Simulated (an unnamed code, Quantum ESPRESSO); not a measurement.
# PtS2 (P-3m1): zone-centre phonons, part 3 of 3

Wanted: the vibrations of PtS2 (P-3m1) at Γ, by two programs.

Quantum ESPRESSO 7.5; DFT LDA, scalar-relativistic, plane waves, PseudoDojo norm-conserving pseudopotentials.

So far, lowest optical zone-centre mode (cm⁻¹): step 6 (zone-centre analysis) 299; step 7 (without ASR) 299.

## (9) A second program

A second program on the same cell, potentials, cutoff and meshes tests the implementation of the phonon response, not its convergence. Its k mesh is centred on Γ.

This step: DFT LDA, scalar-relativistic, plane waves, PseudoDojo norm-conserving pseudopotentials (unnamed code).

File input.yaml:

```yaml
crystal:
  lattice:
    - [3.5589874333, 0.0, 0.0]
    - [-1.7794937167, 3.082173529, 0.0]
    - [0.0, 0.0, 4.5477212303]
  atoms:
    - { symbol: Pt, position: [0.0, 0.0, 0.0] }
    - { symbol: S, position: [0.3333333333, 0.6666666667, 0.2610419306] }
    - { symbol: S, position: [0.6666666667, 0.3333333333, 0.7389580694] }
kpoints:
  mp_grid: { grid: [12, 12, 8] }
hamiltonian:
  xc: lda
  pseudopotentials: { kind: nc, accuracy: standard }
scf:
  occupations: { method: gaussian, width: 0.04082 }
output:
  eigenvalues: true
basis:
  ecutwfc: 1142.878
phonons:
  method: dfpt
```

On the command line:

```console
$ dft run input.yaml --threads 8 --pin off --max-ram 16384MiB --backend cpu --events-out ev --progress --plain --runs-dir out
```

Numbers of over 12 decimals in the logs are rounded to 6 here.

Output:

```text
Warning: basis.ecutwfc = 1142.878 eV is below the records' recommended 1142.878222 eV, and the density's cutoff is lower with it unless basis.ecutrho_ratio is high enough to keep the records' density cutoff: compare with a run at a higher cutoff
Engine: dft, aarch64-unknown-linux-gnu
Pseudopotentials: kind: nc
Pseudopotential: Pt, nc, valence charge 18, recommended cutoff 1142.878222 eV (normal), Pt.nc.paw (PseudoDojo's, or run here from an input of PseudoDojo's; its table is named by hamiltonian.pseudopotentials.accuracy)
Pseudopotential: S, nc, valence charge 6, recommended cutoff 734.707429 eV (normal), S.nc.paw (PseudoDojo's, or run here from an input of PseudoDojo's; its table is named by hamiltonian.pseudopotentials.accuracy)
Functional definition: SPW92
  exchange = slater_x
  correlation = pw_c
Crystal: 3 atoms, lattice volume = 49.886 Å³
Basis set: ecut = 1142.878 eV, 4333 PW (Γ), exchange–correlation on 80×80×108 points (8 copies of the dense FFT grid, shifted against one another)
Bands: 19, of which v1, the nominal top of the filled ones, is band 15 counted from 1 (14 counted from 0)
Symmetry: 12 space group operations
k-points: 320 of 1152 (irreducible under 2 space group operations, time reversal used)
Non-local potential: Pt, projectors of the file, l = 0: 2, l = 1: 2, l = 2: 2, l = 3: 2
Non-local potential: S, projectors of the file, l = 0: 2, l = 1: 2, l = 2: 2
Initial density: superposition of atomic densities (chi_scale 0.1, normalization cell, long waves kept (reshape's long-wave potential 0.01 eV rms))
Initial wavefunctions: pseudopotential atomic-orbital guess
Functional: x = slater, c = lda
SCF iter   1: F=—  HF=-4159.908441 eV  |F-HF|=—  |Δ(HF+E_count)|=         —  Δρ=8.49e-2  dr2=2.55e0  ethr=3.10e-3  ⟨swp⟩=6.5  Hψ=34129  notcnv=0
preconditioner: auto → Resta (q_TF=auto, 2.507 Å⁻¹)  ε∞=7.4  [insulator: Δε(μ)=0.511 eV  Ē_g=9.767 eV  σ=0.041 eV  W_gap=1.00  n_scr=20 (ndim 8)  ℏωp=24.7 eV  f_vac=0.000  D(μ)=0.00/eV (n_scr^D=0)  ε∞_Penn≈7.4]
SCF iter   2: F=—  HF=-4159.397108 eV  |F-HF|=—  |Δ(HF+E_count)|=   5.11e-1  Δρ=2.93e-2  dr2=1.90e-1  ethr=3.10e-3  ⟨swp⟩=3.3  Hψ=14227  notcnv=0
SCF iter   3: F=—  HF=-4159.362064 eV  |F-HF|=—  |Δ(HF+E_count)|=   3.50e-2  Δρ=1.62e-2  dr2=4.57e-2  ethr=6.32e-4  ⟨swp⟩=2.2  Hψ=10658  notcnv=0  defer=1
SCF iter   4: F=—  HF=-4159.351144 eV  |F-HF|=—  |Δ(HF+E_count)|=   1.09e-2  Δρ=4.60e-3  dr2=3.65e-3  ethr=1.52e-4  ⟨swp⟩=2.3  Hψ=8672  notcnv=0  defer=1
SCF iter   5: F=—  HF=-4159.350408 eV  |F-HF|=—  |Δ(HF+E_count)|=   7.36e-4  Δρ=5.91e-4  dr2=1.04e-4  ethr=1.22e-5  ⟨swp⟩=2.1  Hψ=9332  notcnv=0  defer=1
SCF iter   6: F=—  HF=-4159.350408 eV  |F-HF|=—  |Δ(HF+E_count)|=   2.81e-8  Δρ=1.06e-4  dr2=6.56e-6  ethr=3.47e-7  ⟨swp⟩=2.5  Hψ=10631  notcnv=0  defer=1
SCF iter   7: F=—  HF=-4159.350411 eV  |F-HF|=—  |Δ(HF+E_count)|=   3.50e-6  Δρ=3.04e-5  dr2=5.74e-7  ethr=2.19e-8  ⟨swp⟩=2.3  Hψ=9109  notcnv=0  defer=1
SCF iter   8: F=—  HF=-4159.350533 eV  |F-HF|=—  |Δ(HF+E_count)|=   1.21e-4  Δρ=4.71e-6  dr2=1.66e-8  ethr=1.91e-9  ⟨swp⟩=2.0  Hψ=8917  notcnv=0  defer=1
SCF iter   9: F=—  HF=-4159.350533 eV  |F-HF|=—  |Δ(HF+E_count)|=   5.04e-9  Δρ=1.23e-6  dr2=4.99e-10  ethr=5.52e-11  ⟨swp⟩=2.0  Hψ=10866  notcnv=0  defer=1
SCF iter  10: F=-4159.350533 eV  HF=-4159.350533 eV  |F-HF|=0.00e0  |Δ(HF+E_count)|=  1.02e-10  Δρ=1.05e-7  dr2=4.95e-12  ethr=1.00e-12  ⟨swp⟩=5.6  Hψ=35242  notcnv=0
SCF 1 converged in 10 iterations: F = -4159.350533 eV  dr2 = 4.95e-12
DFPT response loops at Γ: preconditioner auto → Kerker (q_TF=auto, 2.507 Å⁻¹) (partly filled bands, converged f_vac=0.000); β = 1.00, the filter's whole step (`scf.mixing.beta` (0.50) is not read by the response loops under this deck's `scf.mixing.preconditioner`; to damp them name `kerker` or `kerker_dos`, under which they read `scf.mixing.beta`, and type it under 1.00, their step now; both keys bind the ground state too); Broyden in place of MSR1
SCF converged after 10 iterations
Free energy (F): -4159.350533 eV
Harris-Foulkes:  -4159.350533 eV  (|F-HF|=0.00e0)
Internal energy: -4159.350446 eV  (E = F + TS)
E sigma→0 (E₀):  -4159.350489 eV
Entropy (-TS):   -0.000087 eV (-0.029 meV/atom)
Fermi energy:    13.005257 eV
--- Per-component energies (eV) ---
  E_band       = -275.919511
  E_kinetic    = 1224.216513
  E_local      = -3217.625043  (includes V_loc(G=0)·N_el)
  E_nonlocal   = 297.309303
  E_hartree    = 1025.571561
  E_xc         = -816.908265
  E_vxc        = -630.963408  (∫ρ·V_xc dr)
  E_ewald      = -2671.914514
  E_smearing   = -0.000087  (= −TS)
  E_closure    = 0.000000  (closes the sum)
  Σ components = -4159.350533   (vs F -4159.350533, Δ=0.00e0)
--- Band table (eV; the first three rows and the last of 320) ---
  k-point 0: bands = [... 11 lower, 10.4807, 11.3628, 11.3628, 13.1712, 14.0995, 14.0995, 16.2274, 18.0256]
  k-point 1: bands = [... 11 lower, 10.4391, 11.2589, 11.2589, 12.8534, 14.2784, 14.2784, 16.4240, 18.3524]
  k-point 2: bands = [... 11 lower, 10.2707, 11.0333, 11.0333, 12.1919, 14.7110, 14.7110, 16.9839, 19.0488]
  k-point 319: bands = [... 11 lower, 9.2967, 9.6156, 10.0808, 10.7145, 14.5391, 14.8446, 19.1309, 19.2933]
--- Phonons (Γ-DFPT): 4 representative perturbations + reference, on 320 of 1152 k-points (Σ response iterations 12) ---
  k mesh reduced under 2 symmetry operations, with k and −k counted as one. Each operation leaves every solved perturbation unchanged. A smaller set is not used because it would not reduce the number of displacements times k-points to solve
  ASR residual: 2.236e-4 → 0.000e0 eV/Å²; symmetrization residual: 1.265e-5 eV/Å²
  ASR residual per site (eV/Å²): 2.24e-4 1.27e-5 1.27e-5
  Γ frequencies (cm⁻¹): 0.00 0.00 0.00 299.36 299.36 311.46 311.46 324.93 336.63
  non-analytic LO–TO correction: not included (Born effective charges unavailable; polar crystals: no LO–TO splitting at Γ)
```

Wall time 64 s (8 threads of Arm Neoverse V1, shared host); peak memory 3.9 GiB; 8.3 min of CPU time.

Read from the output:

* sum-rule residual before enforcement: 2.24e-4 eV/Å²

## (10) The two compared: QE PseudoDojo and the unnamed code, PseudoDojo

Worked out from the results:

| Property | Result |
| --- | --- |
| root-mean-square difference | 0.01 cm⁻¹ |
| largest difference | 0.01 cm⁻¹ |

Frequencies side by side, by row:

```tsv
q (reciprocal lattice)	mode	QE PseudoDojo (cm⁻¹)	unnamed code, PseudoDojo (cm⁻¹)
0 0 0	1	0	0
0 0 0	2	0	0
0 0 0	3	0	0
0 0 0	4	299.4	299.4
0 0 0	5	299.4	299.4
0 0 0	6	311.4	311.5
0 0 0	7	311.4	311.5
0 0 0	8	324.9	324.9
0 0 0	9	336.6	336.6
```

At the zone centre the largest difference (acoustic modes at Γ apart) is 0.003 % of the highest mode.

## (11) The same in the unnamed code

The same cell goes through another code, with its own cutoff. It uses its own PAW datasets, so the potentials differ. Its k mesh is centred on Γ.

This step: DFT LDA, scalar-relativistic, plane waves, PAW (unnamed code).

input.yaml, as its differences from that of step 9:

```diff
@@ -13,3 +13,2 @@
   xc: lda
-  pseudopotentials: { kind: nc, accuracy: standard }
 scf:
@@ -18,4 +17,2 @@
   eigenvalues: true
-basis:
-  ecutwfc: 1142.878
 phonons:
```

Output:

```text
[...]
Crystal: 3 atoms, lattice volume = 49.886 Å³
Basis set: ecut = 420 eV, 981 PW (Γ), exchange–correlation on 48×48×64 points (8 copies of the dense FFT grid, shifted against one another)
Bands: 19, of which v1, the nominal top of the filled ones, is band 15 counted from 1 (14 counted from 0)
Symmetry: 12 space group operations
k-points: 320 of 1152 (irreducible under 2 space group operations, time reversal used)
[...]
SCF iter   1: F=—  HF=-13985.397966 eV  |F-HF|=—  |Δ(HF+E_count)|=         —  Δρ=5.64e-3  dr2=1.12e-2  ethr=1.77e-3  ⟨swp⟩=5.2  Hψ=29781  notcnv=0
[...]
SCF iter   9: F=-13985.396010 eV  HF=-13985.396010 eV  |F-HF|=0.00e0  |Δ(HF+E_count)|=  9.09e-12  Δρ=5.52e-8  dr2=1.33e-12  ethr=1.00e-12  ⟨swp⟩=5.0  Hψ=25143  notcnv=0
SCF 1 converged in 9 iterations: F = -13985.396010 eV  dr2 = 1.33e-12
[...]
SCF converged after 9 iterations
Free energy (F): -13985.396010 eV
[...]
Internal energy: -13985.395923 eV  (E = F + TS)
E sigma→0 (E₀):  -13985.395967 eV
Entropy (-TS):   -0.000087 eV (-0.029 meV/atom)
Fermi energy:    12.930338 eV
[...]
--- Band table (eV; the first three rows and the last of 320) ---
  k-point 0: bands = [... 11 lower, 10.4021, 11.2909, 11.2909, 13.0986, 14.0249, 14.0249, 16.1505, 17.9532]
  k-point 1: bands = [... 11 lower, 10.3604, 11.1868, 11.1868, 12.7811, 14.2042, 14.2042, 16.3470, 18.2801]
  k-point 2: bands = [... 11 lower, 10.1921, 10.9610, 10.9610, 12.1201, 14.6372, 14.6372, 16.9071, 18.9766]
  k-point 319: bands = [... 11 lower, 9.2125, 9.5411, 10.0012, 10.6342, 14.4647, 14.7716, 19.0626, 19.2177]
[...]
ASR residual: 2.726e-5 → 0.000e0 eV/Å²; symmetrization residual: 1.130e-5 eV/Å²
  ASR residual per site (eV/Å²): 2.73e-5 2.53e-5 2.53e-5
  Γ frequencies (cm⁻¹): 0.00 0.00 0.00 299.71 299.71 311.61 311.61 324.93 336.69
[...]
```

The job ended after 18 s (8 threads; peak memory 1.1 GiB).

Numbers from this step:

* sum-rule residual before enforcement: 2.73e-5 eV/Å²
* highest optical zone-centre mode (no LO-TO term): 336.7 cm⁻¹
* lowest optical zone-centre mode: 299.7 cm⁻¹

## (12) Side by side: QE PseudoDojo and the unnamed code, PAW

Worked out from the results:

```
root-mean-square difference : 0.23 cm⁻¹
largest difference          : 0.36 cm⁻¹
```

Frequencies side by side, by row:

```tsv
q (reciprocal lattice)	mode	QE PseudoDojo (cm⁻¹)	unnamed code, PAW (cm⁻¹)
0 0 0	1	0	0
0 0 0	2	0	0
0 0 0	3	0	0
0 0 0	4	299.4	299.7
0 0 0	5	299.4	299.7
0 0 0	6	311.4	311.6
0 0 0	7	311.4	311.6
0 0 0	8	324.9	324.9
0 0 0	9	336.6	336.7
```

At the zone centre the largest difference (acoustic modes at Γ apart) is 0.1 % of the highest mode.

## (13) What came out

| Item | Value |
| --- | --- |
| space group after relaxation | P-3m1 |
| volume per atom | 16.6 Å³ |
| highest optical zone-centre mode (no LO-TO term) | 336.6 cm⁻¹ |
| lowest optical zone-centre mode | 299.4 cm⁻¹ |
| imaginary optical modes at the zone centre (no q mesh in this session) | none |
| largest difference from the unnamed code, PseudoDojo | 0.01 cm⁻¹ |

**Reading.** At the LDA level the optical modes of PtS2 (P-3m1) at the zone centre run from 299 to 337 cm⁻¹. The gap seen at the start closed on the way, so the cell was relaxed with fixed occupations and the response was solved with smearing. Of the 6 optical modes, 3 are Raman active alone and 3 are infrared active alone; inversion symmetry keeps the two sets apart. QE PseudoDojo and the unnamed code, PseudoDojo agree to 0.01 cm⁻¹ (0.003 % of the highest mode compared) on all solved modes but the acoustic ones at Γ, without the LO-TO term. QE PseudoDojo and the unnamed code, PAW agree to 0.36 cm⁻¹ (0.1 % of the highest mode compared) on all solved modes but the acoustic ones at Γ, without the LO-TO term. These are harmonic frequencies at zero temperature: anharmonic shifts and linewidths and thermal expansion are left out. Spin-orbit coupling is left out, which can matter for the heavy elements here. In a metal the frequencies hang on the k mesh and the smearing, most of all near Kohn anomalies. The gap of 0.85 eV at the start closed as the cell relaxed. The gap is closed at this level, which can be the usual underestimate of semilocal functionals and leaves polar modes without their LO-TO splitting; the narrow smearing kept for a small-gap crystal asks for a denser k mesh than was used.

[Host names and launcher messages were left out of these logs when they were recorded.]

[Logs are printed without paths, hosts, clocks, repeated set-up lines and the standing remarks that a program may print on its own settings, such as how far it seeks lower states.]

[Hosts, paths, dates, database ids (printed as entryN), source tags and the programs' standing remarks are cut or masked in the printed files.]
